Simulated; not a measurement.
# Collinear magnetic orders of EuCuBi, part 2 of 2

Wanted: the moments of EuCuBi and the energy of each order that was tried.

Plane-wave spin-polarised DFT; first run at LDA with U = 4.8 eV on Eu f; each input names its own settings.

So far, largest site moment (μB): step 2 (run 1 (ferro ++)) 6.95; step 3 (order 2, typed as antiferro +−) 6.96.

In doubt: couplings from runs with rigid moments are approximate, which bears on exchange couplings and what follows from them.

## 6. Run 5 (antiferro q=(0,0,1/2) +−+−)

Level of this step: LDA with U = 4.8 eV on Eu f; plane-wave spin-polarised DFT, collinear, default PAW files, self-consistent single point.

The density is converged from the given moments; the state reached depends on that start.

This order needs a doubled cell of 12 atoms.

Contents of input.yaml:

```yaml
crystal:
  lattice:
    - [4.6680521653, 0.0, 0.0]
    - [-2.3340260827, 4.0426517614, 0.0]
    - [0.0, 0.0, 17.174512]
  atoms:
    - { symbol: Eu, position: [0.0, 0.0, 0.25], spin: 7.0 }
    - { symbol: Eu, position: [0.0, 0.0, 0.75], spin: -7.0 }
    - { symbol: Eu, position: [0.0, 0.0, 0.0], spin: 7.0 }
    - { symbol: Eu, position: [0.0, 0.0, 0.5], spin: -7.0 }
    - { symbol: Cu, position: [0.33333333, 0.66666667, 0.375] }
    - { symbol: Cu, position: [0.33333333, 0.66666667, 0.875] }
    - { symbol: Cu, position: [0.66666667, 0.33333333, 0.125] }
    - { symbol: Cu, position: [0.66666667, 0.33333333, 0.625] }
    - { symbol: Bi, position: [0.66666667, 0.33333333, 0.375] }
    - { symbol: Bi, position: [0.66666667, 0.33333333, 0.875] }
    - { symbol: Bi, position: [0.33333333, 0.66666667, 0.125] }
    - { symbol: Bi, position: [0.33333333, 0.66666667, 0.625] }
magnetization:
  spin_polarized: true
kpoints:
  mp_grid: { grid: [10, 10, 3] }
hamiltonian:
  xc: lda
  hubbard:
    sites: [{ species: Eu, l: f, u_eff: 4.8 }]
    projectors: ortho-atomic
scf:
  occupations: { method: fermi_dirac, width: 0.05 }
checkpoint:
  write: ground.run
  compress: false
  write_wavefunctions: false
  write_every: 100000
```

Command:

```console
> dft run input.yaml --threads 4 --pin off --max-ram 8192MiB --backend cpu --events-out ev --progress --plain --runs-dir out
```

Numbers of over 12 decimals in the logs are rounded to 6 here.

What it wrote:

```text
[...]
Crystal: 12 atoms, lattice volume = 324.106 Å³
Basis set: ecut = 420 eV, 6339 PW (Γ)
Bands: 140, of which v1, the nominal top of the filled ones, is band 102 counted from 1 (101 counted from 0)
Symmetry: 12 space group operations
[...]
k-points: 28 of 300 (time reversal used)
[...]
Free energy (F): -108833.912128 eV
[...]
Internal energy: -108833.901765 eV  (E = F + TS)
E sigma→0 (E₀):  -108833.906947 eV
Entropy (-TS):   -0.010363 eV (-0.864 meV/atom)
Fermi energy:    11.277530 eV
[...]
Occupation matrices written to <dir>
[key lines of the parts left out:]
SCF converged after 22 iterations (10 of them in the search for the orbital order of the open f shells)
Magnetization: -0.0000 μB (102.0000 up, 102.0000 down)
```

The job ended after 5.1 min (4 threads of Arm Neoverse V1, shared host; peak memory 2.9 GiB).

The run ends antiferromagnetic, with moments up to 6.96 μB, 0.311 meV an atom below the first run in free energy.

## 7. Run 6 (antiferro q=(0,1/2,0) +−+−)

The cell is doubled to 12 atoms to hold this order.

This run holds the same structure in another cell (b 4.668 → 9.336 Å, c 17.175 → 8.587 Å).

input.yaml, the sections that differ from step 6:

```yaml
crystal:
  lattice:
    - [4.6680521653, 0.0, 0.0]
    - [-4.6680521654, 8.0853035228, 0.0]
    - [0.0, 0.0, 8.587256]
  atoms:
    - { symbol: Eu, position: [0.0, 0.0, 0.5], spin: 7.0 }
    - { symbol: Eu, position: [0.0, 0.5, 0.5], spin: -7.0 }
    - { symbol: Eu, position: [0.0, 0.0, 0.0], spin: 7.0 }
    - { symbol: Eu, position: [0.0, 0.5, 0.0], spin: -7.0 }
    - { symbol: Cu, position: [0.33333333, 0.333333335, 0.75] }
    - { symbol: Cu, position: [0.33333333, 0.833333335, 0.75] }
    - { symbol: Cu, position: [0.66666667, 0.166666665, 0.25] }
    - { symbol: Cu, position: [0.66666667, 0.666666665, 0.25] }
    - { symbol: Bi, position: [0.66666667, 0.166666665, 0.75] }
    - { symbol: Bi, position: [0.66666667, 0.666666665, 0.75] }
    - { symbol: Bi, position: [0.33333333, 0.333333335, 0.25] }
    - { symbol: Bi, position: [0.33333333, 0.833333335, 0.25] }
kpoints:
  mp_grid: { grid: [10, 5, 6] }
# magnetization, hamiltonian, scf, checkpoint: as in step 6
```

What it wrote:

```text
Engine: dft, aarch64-unknown-linux-gnu
Pseudopotentials: kind: paw
Pseudopotential: Eu, paw, valence charge 17, recommended cutoff 420 eV (normal), Eu.paw
Pseudopotential: Cu, paw, valence charge 19, recommended cutoff 420 eV (normal), Cu.paw
Pseudopotential: Bi, paw, valence charge 15, recommended cutoff 420 eV (normal), Bi.paw
Functional definition: SPW92
  exchange = slater_x
  correlation = pw_c
Crystal: 12 atoms, lattice volume = 324.106 Å³
Basis set: ecut = 420 eV, 6341 PW (Γ)
[...]
iteration 1: the SCF starts in the orbital order of the open f shells that the search before it chose, by its bands or by converging an SCF in each of two, with that order's moments; no other order was found more than 0.2 meV higher (one found slightly lower counts as degenerate)
preconditioner: auto → Kerker (q_TF=auto, 2.526 Å⁻¹)  [metal: Δε(μ)=0.047 eV  Ē_g=14.474 eV  σ=0.050 eV  W_gap=0.23  n_scr=86 (ndim 8)  ℏωp=26.4 eV  f_vac=0.000  D(μ)=1.14/eV (n_scr^D=4)]
spin=Collinear: Kerker preconditioning applied to the charge; magnetization (m = ρ↑ − ρ↓) channel mixes plain (no charge-response kernel on spin).
```

Wall time 6.5 min (4 threads); peak memory 4.9 GiB.

The run was cut off at its time limit.

## 8. The states side by side

Lowest of the starts tried; no proof of the ground state. Ranking, by row:

| typed order | final state | order kept | energy over the lowest (meV an atom) | energy (meV a magnetic atom) | largest moment (μB) | net moment (μB a cell) | atoms |
| --- | --- | --- | --- | --- | --- | --- | --- |
| antiferro q=(0,0,1/2) +-+- | antiferromagnetic | yes | 0 | 0 | 6.956 | 0 | 12 |
| antiferro +- | antiferromagnetic | yes | 0.032 | 0.096 | 6.96 | 0 | 6 |
| ferro ++ | ferromagnetic | yes | 0.311 | 0.934 | 6.947 | 14.03 | 6 |

## 9. Check by the couplings

Couplings from a run on the lowest state (rigid moments), the nearest shells, then any above a tenth of the largest J:

| pair | distance (Å) | mean J (meV) | range within the shell (meV) |
| --- | --- | --- | --- |
| Eu–Eu | 4.29 | 0.179 | 0.055 |
| Eu–Eu | 4.67 | 0.0857 | 0 |
| Eu–Eu | 6.34 | -0.0763 | 0.0083 |
| Eu–Eu | 8.09 | -0.0340 | 0 |
| Eu–Eu | 8.59 | 0.0146 | 0 |
| Eu–Eu | 9.15 | 0.0197 | 0 |
| Eu–Eu | 9.34 | 0.0142 | 0 |
| Eu–Eu | 9.77 | -0.00959 | 0 |

With E = −Σ J e·e over ordered pairs, summed pair by pair out to 10.28 Å, the orders cost (meV a magnetic atom):

| typed order | self-consistent | from the couplings |
| --- | --- | --- |
| antiferro q=(0,0,1/2) +-+- | 0.0 | 0.0 |
| antiferro +- | 0.1 | 0.0 |
| ferro ++ | 0.9 | 0.5 |

## 10. What came out

| Quantity | Value |
| --- | --- |
| lowest state found | antiferromagnetic (typed antiferro q=(0,0,1/2) +−+−) |
| largest site moment in that state | 6.96 μB |
| net moment a cell in that state | 0 μB |
| next state | antiferromagnetic, 0.0959 meV a magnetic atom higher |

What this shows: Of the runs that finished, the antiferromagnetic state from the start «antiferro q=(0,0,1/2) +−+−» lies lowest, with moments up to 6.96 μB, 0.096 meV a magnetic atom below the next, another antiferromagnetic state. The two lowest states lie so close that the mesh, the functional or spin–orbit coupling could swap them. The moments on Eu change by no more than 1 % between the orders, so they keep their size. The couplings rank the orders as the self-consistent runs do; the largest miss is 0.402 meV, on an order at 0.934 meV. Not in the ranking, since the run did not finish: «antiferro q=(0,1/2,0) +−−+», «antiferro q=(0,1/2,1/2) +−+−» and «antiferro q=(0,1/2,0) +−+−». These are free energies at a smearing of 0.05 eV; extrapolated to zero width the step to the next state is 0.0334 meV a magnetic atom.

**Limits.** Only free energies at a smearing of 0.05 eV are compared; with states at the Fermi level the differences shift at zero width. Only 3 distinct collinear end states were compared; further patterns, canted and longer-period orders are not in the ranking. The cell is a computed entry of a database, at its computed volume; whether it is the phase that this substance takes at low temperature was not checked, so the results belong to this structure alone. The 4f shell is half filled, so it carries no orbital moment to first order.

[Logs and program files are shortened in this print: banners, set-up blocks, solver, clock and traceback lines can be left out without a mark of their own.]

[Logs are printed without paths, hosts, clocks, repeated set-up lines and the standing remarks that a program may print on its own settings, such as how far it seeks lower states.]

[Hosts, paths, dates, database ids (printed as entryN), source tags and the programs' standing remarks are cut or masked in the printed files.]

[Where a cell is said to come from a database of computed structures, the database is the Materials Project.]
